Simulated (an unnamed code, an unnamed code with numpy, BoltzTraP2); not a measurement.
# ZnCdSeS: band edges, effective masses and transport, part 3 of 4

Aim: where do the bands of ZnCdSeS have their extrema, how heavy are electrons and holes, and what Seebeck coefficient follows?

unnamed code; DFT PBEsol, scalar-relativistic, plane waves, PAW.

So far, gap on the ground-state mesh (eV): step 2 (a first look on a coarse mesh) 0.471; step 3 (relaxation) 0.593; step 4 (tight relaxation) 0.594. The relaxed cell has a = 4.011, c = 6.722 Å (conventional setting).

## Step 6: Curvature at the band edges

Central differences along 13 directions give the curvature at each extremum. Two step lengths are used, which the caption names.

input.yaml reads:

```yaml
crystal:
  lattice:
    - [4.0108638717, -2.819e-07, 0.0]
    - [-2.0054316917, 3.473510145, 0.0]
    - [0.0, 0.0, 6.7222779546]
  atoms:
    - { symbol: Zn, position: [0.3333333333, 0.6666666667, 0.989420726] }
    - { symbol: Cd, position: [0.0, 0.0, 0.5190145799] }
    - { symbol: Se, position: [0.3333333333, 0.6666666667, 0.3516685975] }
    - { symbol: S, position: [0.0, 0.0, 0.8918960966] }
kpoints:
  mp_grid: { grid: [12, 12, 6] }
hamiltonian:
  xc: pbesol
scf:
  occupations: { method: gaussian, width: 0.01 }
  n_extra_bands: 10
output:
  eigenvalues: true
  eigenstates:
    kpoints:
      - [0.0, 0.0, 0.0]
      - [0.00510679, -0.002553395, 0.0]
      - [0.0, 0.00442261, 0.0]
      - [0.0, 0.0, 0.00855907]
      - [0.003611046, 0.001321735, 0.0]
      - [0.003611046, -0.004932781, 0.0]
      - [0.003611046, -0.001805523, 0.006052177]
      - [0.003611046, -0.001805523, -0.006052177]
      [... 98 more points cut here ...]
checkpoint:
  read: start.run
  write: ck
  compress: false
  write_wavefunctions: false
  write_every: 100000
```

On the command line:

```sh
$ dft run input.yaml --threads 2 --pin off --max-ram 5120MiB --backend cpu --events-out ev --progress --plain --runs-dir out
```

Numbers of over 12 decimals in the logs are rounded to 6 here.

The program printed:

```text
[...]
Crystal: 4 atoms, lattice volume = 93.653 Å³
Basis set: ecut = 420 eV, 1835 PW (Γ)
Bands: 37, of which v1, the nominal top of the filled ones, is band 27 counted from 1 (26 counted from 0)
Symmetry: 6 space group operations
[...]
k-points: 100 of 864 (time reversal used)
[...]
SCF iter   3: F=-17776.525842 eV  HF=-17776.525842 eV  |F-HF|=1.82e-11  |Δ(HF+E_count)|=  3.64e-12  Δρ=3.29e-7  dr2=4.16e-11  ethr=1.00e-12  ⟨swp⟩=1.0  Hψ=8389  notcnv=0
SCF 1 converged in 3 iterations: F = -17776.525842 eV  dr2 = 4.16e-11
[...]
SCF converged after 3 iterations
Free energy (F): -17776.525842 eV
[...]
Internal energy: -17776.525842 eV  (E = F + TS)
E sigma→0 (E₀):  -17776.525842 eV
Fermi energy:    7.629581 eV
[...]
--- Band table (eV; the first three rows and the last of 100) ---
  k-point 0: bands = [... 23 lower, 5.8121, 6.6882, 7.3327, 7.3327, 7.9263, 9.7841, 12.8409, 12.8409, ... 6 higher]
  k-point 1: bands = [... 23 lower, 5.8383, 6.0465, 7.2947, 7.2947, 8.4541, 9.8649, 12.7940, 12.8676, ... 6 higher]
  k-point 2: bands = [... 23 lower, 5.8948, 5.8948, 7.2148, 7.2148, 9.0342, 10.1304, 12.3717, 12.9355, ... 6 higher]
  k-point 99: bands = [... 23 lower, 3.7148, 4.6441, 5.5320, 5.7215, 10.7912, 10.8785, 12.2448, 12.7585, ... 6 higher]
```

Elapsed: 11 s, on 2 threads of Intel Xeon 6975P-C (Granite Rapids), shared host; peak memory 0.59 GiB.

This step gave:

```yaml
gap: 0.5936 eV
least_direct_gap_at_the_extrema: 0.5936 eV
```

Principal masses from central differences at 0.008 and 0.03 1/Å; none where several bands meet, where no mass tensor could be fitted or where the gap at the point is too small for a parabola. Band extrema:

| band | point | k1 | k2 | k3 | valleys in the zone | degeneracy | E - E_VBM (eV) | direct gap there (eV) | m1 (m_e) | m2 (m_e) | m3 (m_e) | DOS mass of one valley (m_e) | conductivity mass (m_e) | non-parabolicity (1/eV) |
| --- | --- | --- | --- | --- | --- | --- | --- | --- | --- | --- | --- | --- | --- | --- |
| conduction | Γ | 0 | 0 | 0 | 1 | 1 | 0.5936 | 0.5936 | 0.091 | 0.091 | 0.109 | 0.0967 | 0.0963 | 1.3 |
| valence | Γ | 0 | 0 | 0 | 1 | 2 | 0 | 0.5936 | - | - | - | - | - | - |

Cartesian directions of the cell. Directional masses, by row:

| band | point | branch from the edge | offset from the edge (eV) | m along 100 (m_e) | m along 010 (m_e) | m along 001 (m_e) | m along 110 (m_e) | m along 101 (m_e) | m along 011 (m_e) | m along 111 (m_e) |
| --- | --- | --- | --- | --- | --- | --- | --- | --- | --- | --- |
| conduction | Γ | 1 | 0 | 0.091 | 0.091 | 0.109 | 0.091 | 0.0993 | 0.0993 | 0.0963 |
| valence | Γ | 1 | 0 | 1.33 | 1.34 | 2.26 | 1.34 | 1.68 | 1.7 | 1.53 |
| valence | Γ | 2 | 0 | 0.0895 | 0.0895 | 2.26 | 0.0895 | 0.172 | 0.172 | 0.132 |

Band alignment, in eV, zero at the valence-band maximum:

|  | energy (eV) |
| --- | --- |
| conduction Γ | 0.59 |
| valence Γ | 0.00 |
| valence Γ | 0.00 |

The refined gap is 0.594 eV, within a few meV of the value on the ground-state mesh.

## Step 7: Transport from the interpolated bands

The bands are interpolated by star functions and summed on a fine mesh. With rigid bands and one relaxation time τ, the Seebeck coefficient is free of τ and the conductivities scale with it.

This step: DFT PBEsol, scalar-relativistic, plane waves, PAW (unnamed code with numpy post-processing).

Numbers from this step:

| Quantity | Value |
| --- | --- |
| hole density-of-states mass at 300 K | 1.72 m_e, all valleys |
| electron density-of-states mass at 300 K | 0.107 m_e, all valleys; rough where light |
| gap used | 0.5936 eV |

Rigid bands, constant relaxation time; rows that the mesh does not resolve are left out; y agrees with x. Transport, by row, the first 40 of 42 rows:

| T (K) | doping (cm^-3, + holes) | mu - E_VBM (eV) | S x (uV/K) | S z (uV/K) | sigma/tau x (1/(Ω m s)) | sigma/tau z (1/(Ω m s)) | kappa_e/tau x (W/(m K s)) | kappa_e/tau z (W/(m K s)) | S² sigma/tau x (W/(m K² s)) | S² sigma/tau z (W/(m K² s)) | R_H, B along z (cm³/C) | Lorenz number (1e-8 V²/K²) | conductivity mass (m_e) | minority/majority carriers | mean S with tau ~ 1/DOS (uV/K) |
| --- | --- | --- | --- | --- | --- | --- | --- | --- | --- | --- | --- | --- | --- | --- | --- |
| 300 | -1.00e21 | 1.882 | -11.5 | -5.1 | 6.01e19 | 4.94e19 | 4.41e14 | 3.59e14 | 7.98e9 | 1.29e9 | -0.00634 | 2.44 | 0.498 | 1.40e-33 | 5.8 |
| 300 | -3.00e20 | 1.398 | -14.5 | -13.4 | 2.69e19 | 2.68e19 | 1.96e14 | 1.96e14 | 5.69e9 | 4.79e9 | -0.0209 | 2.43 | 0.314 | 6.20e-25 | 0.9 |
| 300 | -1.00e20 | 1.081 | -22.7 | -23.7 | 1.26e19 | 1.26e19 | 9.10e13 | 9.23e13 | 6.47e9 | 7.09e9 | -0.0627 | 2.42 | 0.224 | 3.90e-19 | -2.6 |
| 300 | -3.00e19 | 0.856 | -40.7 | -41.4 | 5.11e18 | 4.97e18 | 3.62e13 | 3.50e13 | 8.45e9 | 8.51e9 | -0.209 | 2.35 | 0.167 | 7.90e-15 | -15.4 |
| 300 | 1.00e17 | 0.164 | 766.7 | 751.3 | 3.78e15 | 1.09e15 | 2.18e10 | 5.30e9 | 2.22e9 | 6.16e8 | 181 | 1.88 | 0.976 | 5.30e-7 | 714.5 |
| 300 | 1.00e18 | 0.1043 | 568.4 | 553 | 3.78e16 | 1.09e16 | 2.18e11 | 5.28e10 | 1.22e10 | 3.34e9 | 18.1 | 1.88 | 0.976 | 5.30e-9 | 517.1 |
| 300 | 3.00e18 | 0.0756 | 474 | 458.6 | 1.14e17 | 3.27e16 | 6.56e11 | 1.58e11 | 2.55e10 | 6.88e9 | 6.01 | 1.89 | 0.976 | 5.80e-10 | 422.8 |
| 300 | 1.00e19 | 0.0434 | 371.2 | 355.8 | 3.79e17 | 1.09e17 | 2.20e12 | 5.28e11 | 5.22e10 | 1.38e10 | 1.79 | 1.9 | 0.976 | 5.00e-11 | 320.4 |
| 300 | 3.00e19 | 0.0119 | 279.2 | 263.5 | 1.14e18 | 3.23e17 | 6.69e12 | 1.59e12 | 8.87e10 | 2.24e10 | 0.588 | 1.92 | 0.976 | 4.90e-12 | 229.4 |
| 300 | 1.00e20 | -0.0297 | 184.6 | 167.4 | 3.79e18 | 1.04e18 | 2.33e13 | 5.33e12 | 1.29e11 | 2.92e10 | 0.168 | 2.01 | 0.98 | 3.00e-13 | 137.5 |
| 300 | 3.00e20 | -0.0851 | 113.6 | 90.2 | 1.13e19 | 2.80e18 | 7.42e13 | 1.55e13 | 1.46e11 | 2.28e10 | 0.0503 | 2.15 | 1 | 1.20e-14 | 71.2 |
| 300 | 1.00e21 | -0.1893 | 58.1 | 29.2 | 3.68e19 | 6.11e18 | 2.46e14 | 4.08e13 | 1.24e11 | 5.19e9 | 0.0122 | 2.23 | 1.06 | 6.20e-17 | 42.6 |
| 600 | -3.00e20 | 1.391 | -28.9 | -26.7 | 2.67e19 | 2.66e19 | 3.89e14 | 3.81e14 | 2.23e10 | 1.89e10 | -0.021 | 2.41 | 0.317 | 1.20e-12 | 0.9 |
| 600 | -1.00e20 | 1.072 | -44.7 | -45.6 | 1.24e19 | 1.24e19 | 1.76e14 | 1.75e14 | 2.47e10 | 2.59e10 | -0.0634 | 2.36 | 0.227 | 1.70e-9 | -9.3 |
| 600 | -3.00e19 | 0.8429 | -79.1 | -81.8 | 4.93e18 | 4.80e18 | 6.57e13 | 6.43e13 | 3.08e10 | 3.21e10 | -0.212 | 2.23 | 0.173 | 4.70e-7 | -31.3 |
| 600 | -1.00e19 | 0.711 | -133.3 | -136.4 | 1.94e18 | 1.84e18 | 2.37e13 | 2.29e13 | 3.44e10 | 3.42e10 | -0.638 | 2.05 | 0.148 | 1.80e-5 | -64.2 |
| 600 | -3.00e18 | 0.6145 | -215.8 | -218.9 | 6.34e17 | 5.95e17 | 7.31e12 | 6.97e12 | 2.95e10 | 2.85e10 | -2.13 | 1.93 | 0.136 | 3.90e-4 | -141.2 |
| 600 | -1.00e18 | 0.5469 | -302 | -305.7 | 2.19e17 | 2.04e17 | 2.63e12 | 2.37e12 | 2.00e10 | 1.91e10 | -6.35 | 1.98 | 0.132 | 0.0043 | -227.6 |
| 600 | -1.00e17 | 0.4383 | -412.1 | -459.7 | 3.12e16 | 2.82e16 | 1.88e12 | 6.76e11 | 5.30e9 | 5.96e9 | -42.5 | 8.16 | - | 0.26 | -396.4 |
| 600 | 1.00e17 | 0.3688 | -31.1 | -394.7 | 1.30e16 | 8.58e15 | 3.89e12 | 1.29e12 | 12500000 | 1.34e9 | -49.3 | 43.8 | - | 0.26 | -504.6 |
| 600 | 1.00e18 | 0.2652 | 623.2 | 488.4 | 3.86e16 | 9.89e15 | 1.69e12 | 1.13e12 | 1.50e10 | 2.36e9 | 13.2 | 8.61 | 0.975 | 0.0048 | -336.3 |
| 600 | 3.00e18 | 0.2084 | 563.9 | 517.3 | 1.12e17 | 2.69e16 | 1.67e12 | 6.01e11 | 3.58e10 | 7.19e9 | 4.97 | 2.61 | 1.01 | 5.40e-4 | 213.6 |
| 600 | 1.00e19 | 0.1455 | 464.6 | 429.6 | 3.74e17 | 8.82e16 | 4.25e12 | 8.33e11 | 8.06e10 | 1.63e10 | 1.51 | 1.86 | 1.01 | 4.80e-5 | 376.6 |
| 600 | 3.00e19 | 0.0867 | 371.3 | 337 | 1.12e18 | 2.62e17 | 1.24e13 | 2.19e12 | 1.54e11 | 2.98e10 | 0.499 | 1.8 | 1.01 | 5.10e-6 | 313.7 |
| 600 | 1.00e20 | 0.0175 | 271 | 235.7 | 3.72e18 | 8.46e17 | 4.16e13 | 7.15e12 | 2.73e11 | 4.70e10 | 0.146 | 1.82 | 1.02 | 4.00e-7 | 219 |
| 600 | 3.00e20 | -0.0582 | 185 | 147.6 | 1.11e19 | 2.31e18 | 1.26e14 | 2.12e13 | 3.80e11 | 5.03e10 | 0.0457 | 1.86 | 1.04 | 3.10e-8 | 139.6 |
| 600 | 1.00e21 | -0.1799 | 101.5 | 67.3 | 3.60e19 | 5.67e18 | 4.25e14 | 6.65e13 | 3.71e11 | 2.57e10 | 0.0117 | 1.96 | 1.09 | 8.80e-10 | 77.5 |
| 900 | -3.00e20 | 1.38 | -43.5 | -39.7 | 2.64e19 | 2.61e19 | 5.70e14 | 5.46e14 | 4.99e10 | 4.12e10 | -0.0212 | 2.37 | 0.321 | 2.00e-8 | 0.6 |
| 900 | -1.00e20 | 1.058 | -67.2 | -67.9 | 1.21e19 | 1.21e19 | 2.50e14 | 2.46e14 | 5.45e10 | 5.60e10 | -0.0642 | 2.29 | 0.233 | 3.90e-6 | -17.5 |
| 900 | -3.00e19 | 0.8206 | -115.1 | -118.3 | 4.68e18 | 4.58e18 | 8.94e13 | 8.73e13 | 6.20e10 | 6.40e10 | -0.216 | 2.12 | 0.182 | 2.70e-4 | -52.4 |
| 900 | -1.00e19 | 0.6759 | -180.3 | -184.9 | 1.79e18 | 1.72e18 | 3.39e13 | 3.12e13 | 5.82e10 | 5.87e10 | -0.645 | 2.08 | 0.16 | 0.0053 | -105.4 |
| 900 | -3.00e18 | 0.563 | -251.9 | -267.5 | 6.19e17 | 5.83e17 | 1.95e13 | 1.18e13 | 3.93e10 | 4.17e10 | -1.95 | 3.1 | - | 0.071 | -188.7 |
| 900 | -1.00e18 | 0.4982 | -260.8 | -317.3 | 3.13e17 | 2.83e17 | 2.46e13 | 8.64e12 | 2.13e10 | 2.85e10 | -3.66 | 7.08 | - | 0.34 | -248.6 |
| 900 | -1.00e17 | 0.4599 | -209 | -334.1 | 2.17e17 | 1.83e17 | 3.24e13 | 9.16e12 | 9.49e9 | 2.04e10 | -4.64 | 13.3 | - | 0.9 | -286 |
| 900 | 1.00e17 | 0.4512 | -186.3 | -334.7 | 2.02e17 | 1.66e17 | 3.44e13 | 9.52e12 | 7.02e9 | 1.86e10 | -4.74 | 15.3 | - | 0.9 | -294.7 |
| 900 | 1.00e18 | 0.4144 | -36.5 | -312.2 | 1.62e17 | 1.12e17 | 4.19e13 | 1.20e13 | 2.16e8 | 1.09e10 | -4.05 | 24.4 | - | 0.35 | -329.9 |
| 900 | 3.00e18 | 0.3563 | 284 | -134.8 | 1.70e17 | 7.21e16 | 4.07e13 | 1.70e13 | 1.37e10 | 1.31e9 | -0.232 | 26.5 | - | 0.08 | -373 |
| 900 | 1.00e19 | 0.2683 | 466.9 | 289.1 | 3.84e17 | 8.88e16 | 2.27e13 | 1.41e13 | 8.37e10 | 7.42e9 | 1.07 | 7.72 | 0.995 | 0.0084 | -294 |
| 900 | 3.00e19 | 0.1821 | 414.8 | 357.5 | 1.10e18 | 2.21e17 | 2.25e13 | 7.93e12 | 1.89e11 | 2.82e10 | 0.434 | 2.43 | 1.05 | 9.30e-4 | 88.2 |
| 900 | 1.00e20 | 0.0833 | 317.6 | 277.9 | 3.64e18 | 7.02e17 | 5.69e13 | 1.07e13 | 3.67e11 | 5.43e10 | 0.131 | 1.73 | 1.06 | 7.80e-5 | 238.5 |

Mean of the diagonal. Table of Seebeck coefficient by p-type doping:

| p-type doping (cm^-3) | 300 K (μV/K) | 600 K (μV/K) | 900 K (μV/K) |
| --- | --- | --- | --- |
| 1.0e17 | 762 | -152 | -236 |
| 1.0e18 | 563 | 578 | -128 |
| 3.0e18 | 469 | 548 | 144 |
| 1.0e19 | 366 | 453 | 408 |
| 3.0e19 | 274 | 360 | 396 |
| 1.0e20 | 179 | 259 | 304 |
| 3.0e20 | 106 | 172 | 215 |
| 1.0e21 | 48.4 | 90.1 | 124 |

Density of states against energy, zero at the valence-band maximum; read off at these points:

| energy (eV) | density of states (states/eV/cell) |
| --- | --- |
| -1.5 | 3.33 |
| -1.4 | 2.53 |
| -1.3 | 2.32 |
| -1.2 | 2.46 |
| -1.1 | 2.29 |
| -1.0 | 2.17 |
| -0.9 | 2.14 |
| -0.8 | 1.74 |
| -0.7 | 1.53 |
| -0.6 | 1.19 |
| -0.5 | 1.12 |
| -0.4 | 0.97 |
| -0.3 | 0.893 |
| -0.2 | 0.878 |
| -0.1 | 0.495 |
| 0.0 | 0.045 |
| 0.1 | 0 |
| 0.2 | 0 |
| 0.3 | 0 |
| 0.4 | 0 |
| 0.5 | 0 |
| 0.6 | 0.002 |
| 0.7 | 0.00700 |
| 0.8 | 0.015 |
| 0.9 | 0.017 |
| 1.0 | 0.035 |
| 1.1 | 0.038 |
| 1.2 | 0.0530 |
| 1.3 | 0.071 |
| 1.4 | 0.0800 |
| 1.5 | 0.106 |
| 1.6 | 0.105 |
| 1.7 | 0.162 |
| 1.8 | 0.206 |
| 1.9 | 0.230 |
| 2.0 | 0.268 |

The hot, lightly doped rows show conduction by both carriers. Its onset is set by the gap, which a semilocal level does not get right.

Settings: bands on 18×18×10 points, 1872 star functions (5 a point), sums on 99×99×50; no shift of the gap.

The thermal density-of-states mass of electrons, 0.11 mₑ, agrees with 0.097 mₑ from the curvature and the valley count.

[end of part 3 of 4]

[Launcher and loader lines and one remark on files are left out of these logs.]

[Logs are printed without paths, hosts, clocks, repeated set-up lines and the standing remarks that a program may print on its own settings, such as how far it seeks lower states.]

[Hosts, paths, dates, database ids (printed as entryN), source tags and the programs' standing remarks are cut or masked in the printed files.]
